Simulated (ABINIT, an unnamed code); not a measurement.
# Do two plane-wave codes agree on AlGaN2 (P-4m2)?, part 2 of 2

At matched settings, how closely do two programs agree for AlGaN2 (P-4m2)?

ABINIT 10.8.3 and the unnamed code; LDA and many-body steps on it, plane waves. Known limits of the many-body steps: not at the basis limit; no spin-orbit coupling; coarse k mesh.

So far. Step 3 (Screening, 4×4×2 mesh, 45 bands, screening to 114.3 eV): Local fields lower ε∞ by 8 %. On a Γ-centred mesh this coarse the value itself is usually too large, while a short band sum pulls it down. Step 4 (ABINIT, norm-conserving, Godby-Needs plasmon pole): The gap on the mesh goes from 2.87 eV to 4.18 eV, a correction of +1.31 eV.

### Step 6. ABINIT, norm-conserving, contour deformation

This step: G0W0 on LDA, plane waves, norm-conserving pseudopotentials.

File run.abi:

```
acell 3*1.0 Angstrom
rprim 
  3.140877048700 0.000000000000 0.000000000000
  0.000000000000 3.140877048700 0.000000000000
  0.000000000000 0.000000000000 4.423837940000
ntypat 3
znucl 13 31 7
natom 4
typat 1 2 3 3
xred 
  0.500000000000 0.500000000000 0.500000000000
  0.000000000000 0.000000000000 0.000000000000
  0.500000000000 0.000000000000 0.738264810000
  0.000000000000 0.500000000000 0.261735190000
pp_dirpath "pseudos"
pseudos "Al.upf, Ga.upf, N.upf"
ecut 45
ngkpt 4 4 2
nshiftk 1
shiftk 0 0 0
kptopt 1
chksymbreak 0
istwfk *1
occopt 1
irdwfk 1
optdriver 4
nband 45
gwcalctyp 2
ecutsigx 45
symsigma 1
nkptgw 1
kptgw 
  0.0000000000 0.0000000000 0.0000000000
bdgw 
  16 19
ecuteps 4.2
irdscr 1
indata_prefix "in"
outdata_prefix "out"
tmpdata_prefix "tmp"
```

Started as:

```sh
$ OMP_NUM_THREADS=1 mpirun -n 4 abinit run.abi > log
```

Numbers of over 12 decimals in the logs are rounded to 6 here.

The log of the run:

```text
.Version 10.8.3 of ABINIT. v10.8.2 released Aug 2026.

 Symmetries : space group P-4 m 2 (#115); Bravais tP (primitive tetrag.)
[... echo of the input left out ...]
== DATASET  1 ==================================================================
-   mpi_nproc: 4, omp_nthreads: 1 (-1 if OMP is not activated)

--- !DatasetInfo
iteration_state: {dtset: 1, }
dimensions: {natom: 4, nkpt: 12, mband: 45, nsppol: 1, nspinor: 1, nspden: 1, mpw: 4296, }
cutoff_energies: {ecut:  45.0, pawecutdg:  -1.0, }
electrons: {nelect:   3.40000000E+01, charge:   0.00000000E+00, occopt:   1.00000000E+00, tsmear:   1.00000000E-02, }

 SIGMA: Calculation of the GW corrections

 Based on a program developped by R.W. Godby, V. Olevano, G. Onida, and L. Reining.
 Incorporated in ABINIT by V. Olevano, G.-M. Rignanese, and M. Torrent.
.Using double precision arithmetic ; gwpc =  8

[... cell and pseudopotentials left out ...]
--------------------------------------------------------------------------------

 ==== K-mesh for the wavefunctions ====
 Number of points in the irreducible wedge :    12
[... list of points left out ...]
 Together with  8 symmetry operations and time-reversal symmetry
 yields    32 points in the full Brillouin Zone.

 ==== Q-mesh for screening function ====
 Number of points in the irreducible wedge :    12
[... list of points left out ...]
 Together with  8 symmetry operations and time-reversal symmetry
 yields    32 points in the full Brillouin Zone.

 vcoul_init : cutoff-mode = AUXILIARY_FUNCTION
 q-points for optical limit:   1
     1)      0.000010    0.000020    0.000030
 setmesh: FFT mesh size selected  =    36x   36x   54
          total number of points  =        69984

 Number of electrons calculated from density =   34.0000; Expected =   34.0000
[...]
number of symmetry operations                       8
 number of k-points in BZ                           32
 number of q-points in BZ                           32
 number of frequencies for dSigma/dE                 9
 frequency step for dSigma/dE [eV]                0.25
 number of omega for Sigma on real axis              0
 max omega for Sigma on real axis  [eV]           0.00
 zcut for avoiding poles [eV]                     0.10

 EPSILON^-1 parameters (SCR file):
 dimension of the eps^-1 matrix on file            123
 dimension of the eps^-1 matrix used               123
 number of plane-waves for wavefunctions          4201
 number of bands                                    45
 number of q-points in IBZ                          12
 number of frequencies                              24
 number of real frequencies                         16
 number of imag frequencies                          8

 matrix elements of self-energy operator (all in [eV])

 Perturbative Calculation

--- !SelfEnergy_ee
iteration_state: {dtset: 1, }
kpoint     : [   0.000,    0.000,    0.000, ]
spin       : 1
KS_gap     :    2.872
QP_gap     :    4.181
Delta_QP_KS:    1.309
data: !SigmaeeData |
     Band     E0 <VxcDFT>   SigX SigC(E0)      Z dSigC/dE  Sig(E)    E-E0       E
       16   6.057 -17.927 -21.690   3.702   0.772  -0.295 -17.974  -0.047   6.009
       16   0.000   0.000   0.000   0.000   0.000   0.000   0.000   0.000   0.000
       17   6.057 -17.927 -21.690   3.702   0.772  -0.295 -17.974  -0.047   6.009
[...]
19   9.588 -11.842  -7.310  -3.246   0.817  -0.224 -10.791   1.051  10.639
       19   0.000   0.000   0.000  -0.000   0.000   0.000  -0.000  -0.000  -0.000

== END DATASET(S) ==============================================================
================================================================================

 -outvars: echo values of variables after computation  --------
           etotal      0.0000000000E+00
            nband          45
             nkpt          12
          spgroup         115
 [... the other variables as echoed above ...]

 Calculation completed.
```

This step gave:

| Property | Result |
| --- | --- |
| G0W0 gap on the points computed | 4.182 eV |
| starting gap on the mesh | 2.872 eV |
| k of the valence top | 0, 0, 0 |
| k of the conduction bottom | 0, 0, 0 |
| Z at the valence top | 0.772 |
| Z at the conduction bottom | 0.801 |
| least direct G0W0 gap on the computed points | 4.182 eV |

Against G0W0 in ABINIT (4×4×2 mesh, 45 bands, screening to 114.3 eV, Godby-Needs plasmon pole), the gap moves by +0.003 eV.

### Step 7. The unnamed code, norm-conserving, Godby-Needs plasmon pole

This step: unnamed code; G0W0 on LDA, plane waves, norm-conserving pseudopotentials.

G0W0 replaces the xc potential by the self-energy, built once from these orbitals. Only a window of levels is corrected, while the sums run over the empty bands that the input names.

File input.yaml:

```yaml
crystal:
  lattice:
    - [3.1408770487, 0.0, 0.0]
    - [0.0, 3.1408770487, 0.0]
    - [0.0, 0.0, 4.42383794]
  atoms:
    - { symbol: Al, position: [0.5, 0.5, 0.5] }
    - { symbol: Ga, position: [0.0, 0.0, 0.0] }
    - { symbol: "N", position: [0.5, 0.0, 0.73826481] }
    - { symbol: "N", position: [0.0, 0.5, 0.26173519] }
kpoints:
  mp_grid: { grid: [4, 4, 2] }
hamiltonian:
  xc: lda
  pseudopotentials: { kind: nc, accuracy: stringent }
scf:
  occupations: { method: fixed }
gw:
  n_empty_bands: 28
  ecut_chi: 114.29
  qp_bands: [v2, c2]
  qp_kpoints: [[0.0, 0.0, 0.0]]
  screening: { model: godby_needs }
  pair_densities: pseudo
  plasmon_pole_fit_frequency: 32.7753
basis:
  ecutwfc: 1224.51
```

Started as:

```sh
$ dft run input.yaml --threads 4 --pin off --max-ram 7372MiB --backend cpu --events-out ev --progress --plain --runs-dir out
```

The log of the run:

```text
Warning: basis.ecutwfc = 1224.51 eV is below the records' recommended 1551.049016 eV, and the density's cutoff is lower with it unless basis.ecutrho_ratio is high enough to keep the records' density cutoff: compare with a run at a higher cutoff
Engine: dft, aarch64-unknown-linux-gnu
Pseudopotentials: kind: nc
Pseudopotential: Al, nc, valence charge 3, recommended cutoff 598.650497 eV (normal), Al.nc.paw (PseudoDojo's, or run here from an input of PseudoDojo's; its table is named by hamiltonian.pseudopotentials.accuracy)
Pseudopotential: Ga, nc, valence charge 21, recommended cutoff 1551.049016 eV (normal), Ga.nc.paw (PseudoDojo's, or run here from an input of PseudoDojo's; its table is named by hamiltonian.pseudopotentials.accuracy)
Pseudopotential: N, nc, valence charge 5, recommended cutoff 1142.878222 eV (normal), N.nc.paw (PseudoDojo's, or run here from an input of PseudoDojo's; its table is named by hamiltonian.pseudopotentials.accuracy)
Functional definition: SPW92
  exchange = slater_x
  correlation = pw_c
Crystal: 4 atoms, lattice volume = 43.642 Å³
Basis set: ecut = 1224.51 eV, 4201 PW (Γ)
Bands: 21, of which v1, the nominal top of the filled ones, is band 17 counted from 1 (16 counted from 0)
Symmetry: 8 space group operations
Space group: P-4m2 (ITA 115), of the structure as read, at distance tolerance 3.5e-5 Å
k-points: 12 of 32
Non-local potential: Al, projectors of the file, l = 0: 2, l = 1: 2, l = 2: 2
Non-local potential: Ga, projectors of the file, l = 0: 2, l = 1: 2, l = 2: 2
Non-local potential: N, projectors of the file, l = 0: 2, l = 1: 2
Initial density: superposition of atomic densities (chi_scale 0.1, normalization cell, long waves kept (reshape's long-wave potential 0.08 eV rms))
Initial wavefunctions: pseudopotential atomic-orbital guess
Functional: x = slater, c = lda
SCF iter   1: F=—  HF=-7381.416041 eV  |F-HF|=—  |Δ(HF+E_count)|=         —  Δρ=1.23e-1  dr2=6.10e0  ethr=3.10e-3  ⟨swp⟩=5.1  Hψ=1037  notcnv=0  defer=23
preconditioner: auto → none  [insulator: Δε(μ)=3.807 eV  Ē_g=16.744 eV  n_scr=14 (ndim 8)  ℏωp=28.7 eV  f_vac=0.000  ε∞_Penn≈3.9]
SCF iter   2: F=—  HF=-7379.697094 eV  |F-HF|=—  |Δ(HF+E_count)|=    1.72e0  Δρ=5.80e-2  dr2=8.21e-1  ethr=3.10e-3  ⟨swp⟩=3.8  Hψ=660  notcnv=0  defer=23
SCF iter   3: F=—  HF=-7379.473293 eV  |F-HF|=—  |Δ(HF+E_count)|=   2.24e-1  Δρ=1.93e-2  dr2=7.77e-2  ethr=2.41e-3  ⟨swp⟩=2.0  Hψ=378  notcnv=0  defer=22
SCF iter   4: F=—  HF=-7379.454568 eV  |F-HF|=—  |Δ(HF+E_count)|=   1.87e-2  Δρ=6.88e-3  dr2=1.01e-2  ethr=2.29e-4  ⟨swp⟩=2.7  Hψ=495  notcnv=0  defer=24
SCF iter   5: F=—  HF=-7379.451576 eV  |F-HF|=—  |Δ(HF+E_count)|=   2.99e-3  Δρ=7.80e-4  dr2=8.55e-5  ethr=2.98e-5  ⟨swp⟩=2.2  Hψ=414  notcnv=0  defer=24
SCF iter   6: F=—  HF=-7379.451556 eV  |F-HF|=—  |Δ(HF+E_count)|=   1.99e-5  Δρ=2.29e-4  dr2=8.36e-6  ethr=2.51e-7  ⟨swp⟩=2.0  Hψ=415  notcnv=0  defer=24
SCF iter   7: F=—  HF=-7379.451556 eV  |F-HF|=—  |Δ(HF+E_count)|=   3.63e-7  Δρ=3.97e-5  dr2=2.05e-7  ethr=2.46e-8  ⟨swp⟩=2.9  Hψ=471  notcnv=0  defer=24
SCF iter   8: F=-7379.451556 eV  HF=-7379.451556 eV  |F-HF|=2.76e-9  |Δ(HF+E_count)|=   4.75e-8  Δρ=6.13e-6  dr2=5.55e-9  ethr=2.94e-10  ⟨swp⟩=6.6  Hψ=962  notcnv=0
SCF 1 converged in 8 iterations: F = -7379.451556 eV  dr2 = 5.55e-9
NSCF: frozen V_eff on 12 k-points
G₀W₀ screening: q 1/12
[... further progress lines ...]
SCF converged after 8 iterations
Free energy (F): -7379.451556 eV
Harris-Foulkes:  -7379.451556 eV  (|F-HF|=2.76e-9)
Internal energy: -7379.451556 eV  (E = F + TS)
E sigma→0 (E₀):  -7379.451556 eV
Fermi energy:    9.123785 eV
--- Per-component energies (eV) ---
  E_band       = -744.222439
  E_kinetic    = 3689.961477
  E_local      = -8357.604936  (includes V_loc(G=0)·N_el)
  E_nonlocal   = -1665.375594
  E_hartree    = 3293.768876
  E_xc         = -886.432054
  E_vxc        = -998.742150  (∫ρ·V_xc dr)
  E_ewald      = -3453.769325
  E_smearing   = -0.000000  (= −TS)
  E_closure    = -0.000000  (closes the sum)
  Σ components = -7379.451556   (vs F -7379.451556, Δ=0.00e0)
--- Band table (eV; the first three rows and the last of 12) ---
  k-point 0: bands = [... 13 lower, 6.7809, 8.8882, 9.1238, 9.1238, 11.9894, 12.6443, 16.5871, 20.2163]
  k-point 1: bands = [... 13 lower, 7.5623, 7.5623, 8.1125, 8.1125, 14.3319, 14.4562, 16.8989, 18.2131]
  k-point 2: bands = [... 13 lower, 6.7275, 7.2503, 8.1826, 8.9805, 13.8015, 14.3802, 17.6502, 19.5017]
  k-point 11: bands = [... 13 lower, 5.1254, 5.8525, 5.8740, 5.8740, 15.2438, 15.2438, 17.7593, 19.8459]
--- G₀W₀: ω_p = 32.7753 eV, 32 q-points, 28 empty bands' worth ---
  eigenvalues of the whole cell's RPA ε∞ on this k-mesh (on a slab, of 1 + 4πα/V) = 5.1745, 5.8143, 5.8143; static W/v taken at q = 0 is 0.181261
  GN-PPA: 64728/474293 pairs with Re ω̃² < 0 across q-mesh
    ik  band        ε_KS         Σx   Σc(E_QP)       V_xc       Z   E_QP_lin       E_QP  E_QP is
     0    16      9.1238   -21.8831     3.8284   -17.9217  0.7915     8.9907     8.9909  root
     0    17      9.1238   -21.8831     3.8284   -17.9217  0.7915     8.9907     8.9909  root
     0    18     11.9894    -9.2784    -3.4839   -13.9658  0.8158    13.1999    13.1930  root
     0    19     12.6443    -7.3359    -3.5453   -11.8446  0.8327    13.6123    13.6077  root
```

Elapsed: 4.9 s, on 4 threads; peak memory 0.45 GiB.

This step gave:

```
G0W0 gap on the points computed : 4.202 eV
starting gap on the mesh        : 2.866 eV
Z at the valence top            : 0.7915
Z at the conduction bottom      : 0.8158
k of the valence top            : 0, 0, 0
k of the conduction bottom      : 0, 0, 0
gap by the linearised equation  : 4.209 eV
```

Against G0W0 in ABINIT (4×4×2 mesh, 45 bands, screening to 114.3 eV, Godby-Needs plasmon pole), the gap moves by +0.023 eV.

### Step 8. The unnamed code, PAW, contour deformation

This step: G0W0 on LDA, plane waves, PAW.

input.yaml, the sections that differ from step 7:

```yaml
hamiltonian:
  xc: lda
gw:
  n_empty_bands: 28
  ecut_chi: 114.29
  qp_bands: [v2, c2]
  qp_kpoints: [[0.0, 0.0, 0.0]]
  screening: { model: contour_deformation }
# crystal, kpoints, scf: as in step 7
# basis: removed
```

The log of the run:

```text
[...]
Crystal: 4 atoms, lattice volume = 43.642 Å³
Basis set: ecut = 420 eV, 855 PW (Γ)
Bands: 17, of which v1, the nominal top of the filled ones, is band 13 counted from 1 (12 counted from 0)
Symmetry: 8 space group operations
[...]
k-points: 12 of 32
[...]
SCF iter   1: F=—  HF=-4971.857973 eV  |F-HF|=—  |Δ(HF+E_count)|=         —  Δρ=1.08e-2  dr2=5.01e-2  ethr=1.77e-3  ⟨swp⟩=4.8  Hψ=892  notcnv=0  defer=16
[...]
SCF iter   6: F=-4971.842900 eV  HF=-4971.842900 eV  |F-HF|=1.79e-8  |Δ(HF+E_count)|=   6.69e-8  Δρ=1.30e-5  dr2=5.77e-8  ethr=3.85e-10  ⟨swp⟩=4.9  Hψ=771  notcnv=0
SCF 1 converged in 6 iterations: F = -4971.842900 eV  dr2 = 5.77e-8
[...]
NSCF: frozen V_eff on 12 k-points
G₀W₀ screening: q 1/12
[... further progress lines ...]
SCF converged after 6 iterations
Free energy (F): -4971.842900 eV
[...]
Internal energy: -4971.842900 eV  (E = F + TS)
E sigma→0 (E₀):  -4971.842900 eV
Fermi energy:    8.092430 eV
[...]
--- Band table (eV; the first three rows and the last of 12) ---
  k-point 0: bands = [... 9 lower, 5.7504, 7.8515, 8.0924, 8.0924, 10.9418, 11.5969, 15.5333, 19.1594]
  k-point 1: bands = [... 9 lower, 6.5290, 6.5290, 7.0836, 7.0836, 13.2789, 13.4237, 15.8605, 17.1589]
  k-point 2: bands = [... 9 lower, 5.6936, 6.2199, 7.1496, 7.9497, 12.7565, 13.3364, 16.6068, 18.4571]
  k-point 11: bands = [... 9 lower, 4.0870, 4.8278, 4.8429, 4.8429, 14.1966, 14.1966, 16.7363, 18.7864]
--- G₀W₀: contour deformation, 5 samples at zero and on the imaginary axis and 1 off it, 32 q-points, 28 empty bands' worth ---
[...]
0    12      8.0924   -22.9067     3.7471   -19.2130  0.7712     8.1459     8.1459  root
     0    13      8.0924   -22.9067     3.7471   -19.2130  0.7712     8.1459     8.1459  root
     0    14     10.9418   -10.7581    -3.5360   -15.6454  0.8002    12.3157    12.2931  root
     0    15     11.5969    -8.4897    -3.5398   -13.0996  0.8154    12.6808    12.6669  root
```

Elapsed: 1.7 s, on 4 threads; peak memory 0.32 GiB.

This step gave:

| Item | Value |
| --- | --- |
| G0W0 gap on the points computed | 4.147 eV |
| starting gap on the mesh | 2.849 eV |
| Z at the valence top | 0.7712 |
| Z at the conduction bottom | 0.8002 |
| k of the valence top | 0, 0, 0 |
| k of the conduction bottom | 0, 0, 0 |
| gap by the linearised equation | 4.170 eV |

Against G0W0 in ABINIT (4×4×2 mesh, 45 bands, screening to 114.3 eV, contour deformation), the gap moves by −0.035 eV.

### Step 9. The unnamed code, norm-conserving, contour deformation

This step: G0W0 on LDA, plane waves, norm-conserving pseudopotentials.

Edit input.yaml of step 8 so:

```diff
@@ -14,2 +14,3 @@
   xc: lda
+  pseudopotentials: { kind: nc, accuracy: stringent }
 scf:
@@ -22 +23,4 @@
   screening: { model: contour_deformation }
+  pair_densities: pseudo
+basis:
+  ecutwfc: 1224.51
```

The log of the run:

```text
[...]
Crystal: 4 atoms, lattice volume = 43.642 Å³
Basis set: ecut = 1224.51 eV, 4201 PW (Γ)
Bands: 21, of which v1, the nominal top of the filled ones, is band 17 counted from 1 (16 counted from 0)
Symmetry: 8 space group operations
[...]
k-points: 12 of 32
[...]
k-point 11: bands = [... 13 lower, 5.1254, 5.8525, 5.8740, 5.8740, 15.2438, 15.2438, 17.7593, 19.8459]
[...]
0    16      9.1238   -21.8831     3.8160   -17.9217  0.7716     8.9782     8.9785  root
     0    17      9.1238   -21.8831     3.8160   -17.9217  0.7716     8.9782     8.9785  root
     0    18     11.9894    -9.2784    -3.5027   -13.9658  0.7991    13.1908    13.1741  root
     0    19     12.6443    -7.3359    -3.5439   -11.8446  0.8155    13.6202    13.6091  root
[key lines of the parts left out:]
SCF converged after 8 iterations
Free energy (F): -7379.451556 eV
Fermi energy:    9.123785 eV
```

Elapsed: 5.1 s, on 4 threads; peak memory 0.45 GiB; 19 s of CPU time.

This step gave:

| Property | Result |
| --- | --- |
| G0W0 gap on the points computed | 4.196 eV |
| starting gap on the mesh | 2.866 eV |
| k of the valence top | 0, 0, 0 |
| k of the conduction bottom | 0, 0, 0 |
| gap by the linearised equation | 4.213 eV |

Against G0W0 in ABINIT (4×4×2 mesh, 45 bands, screening to 114.3 eV, contour deformation), the gap moves by +0.014 eV.

### Step 10. Side by side

Times are wall times on the hardware named with each run, good to a factor of about two. A run's time includes the screening step that it read.

```
                                              run   mesh  bands  screening cutoff (eV)  DFT gap (eV)  gap on the mesh (eV)  direct (eV)  ε∞ used   time
ABINIT, norm-conserving, Godby-Needs plasmon pole  4×4×2     45                  114.3         2.872                 4.179        4.179     5.44      -
     ABINIT, norm-conserving, contour deformation  4×4×2     45                  114.3         2.872                 4.182        4.182     5.53      -
unnamed code, norm-conserving, Godby-Needs plasmon pole  4×4×2     45                 114.29         2.866                 4.202            -     5.60  4.9 s
                unnamed, PAW, contour deformation  4×4×2     41                 114.29         2.849                 4.147            -     5.65  1.7 s
    unnamed, norm-conserving, contour deformation  4×4×2     45                 114.29         2.866                 4.196            -     5.60  5.1 s
```

### Step 11. Results

```json
{
 "ABINIT, norm-conserving, Godby-Needs plasmon pole": "4.179 eV",
 "ABINIT, norm-conserving, contour deformation": "4.182 eV",
 "unnamed code, norm-conserving, Godby-Needs plasmon pole": "4.202 eV",
 "unnamed code, PAW, contour deformation": "4.147 eV",
 "unnamed code, norm-conserving, contour deformation": "4.196 eV",
 "known limits": "not at the basis limit; no spin-orbit coupling; coarse k mesh"
}
```

unnamed code, norm-conserving, Godby-Needs plasmon pole lies +0.023 eV from ABINIT, norm-conserving, Godby-Needs plasmon pole; the starts differ by −0.007 eV and the shifts by +0.030 eV. The unnamed code solves the quasiparticle equation for its root while ABINIT linearises it; linearised, the unnamed code gives 4.209 eV, +0.030 eV from ABINIT. The unnamed code, PAW, contour deformation lies −0.035 eV from ABINIT, norm-conserving, contour deformation; the starts differ by −0.023 eV and the shifts by −0.012 eV. The unnamed code solves the quasiparticle equation for its root while ABINIT linearises it; linearised, the unnamed code gives 4.170 eV, −0.012 eV from ABINIT. The unnamed code, norm-conserving, contour deformation lies +0.014 eV from ABINIT, norm-conserving, contour deformation; the starts differ by −0.007 eV and the shifts by +0.020 eV. The unnamed code solves the quasiparticle equation for its root while ABINIT linearises it; linearised, the unnamed code gives 4.213 eV, +0.031 eV from ABINIT. Rows with PAW differ in potentials and in the treatment of core-valence exchange; only pairs with norm-conserving files and the same frequency model test the programs themselves. The unnamed code builds its density on the GW mesh itself and its time holds the whole chain; ABINIT read a density from a denser mesh. Bands and cutoff are finite, so the gap is not at the basis limit. The miss can reach some tenths of an eV and take either sign; the mesh is an error of its own. In the G0W0 runs levels were corrected at 1 k point alone, so a gap called «on the mesh» is the least over those, and an edge elsewhere would be missed. Mesh or cutoff lie under what a gap needs, so these runs test behaviour and cost; their gaps are not to be quoted. The 4×4×2 mesh is coarse for this cell (its supercell is 9 Å along the shortest edge). The RPA ε∞ on it, from the LDA start, is 5.17 and 5.81; such meshes misread the long-range screening, most where the gap is narrow. The many-body steps are scalar-relativistic: spin-orbit coupling is not in them.

[Paths, hosts, dates, memory and timing lines, banners, echoed tables and standing remarks are left out of the program output.]

[Logs are printed without paths, hosts, clocks, repeated set-up lines and the standing remarks that a program may print on its own settings, such as how far it seeks lower states.]

[Runs of the session that timed out or met a known fault of the program may be left out.]

[Hosts, paths, dates, database ids (printed as entryN), source tags and the programs' standing remarks are cut or masked in the printed files.]

[G0W0 gaps are taken among the corrected bands and points alone; a level outside them can change the order at an edge.]

[Where the unnamed code stands beside ABINIT at settings called matched, ABINIT's density can come from a denser mesh and the files from another edition; pairs whose starting gaps differed by over 0.03 eV were left out, so agreement reads better than it is.]
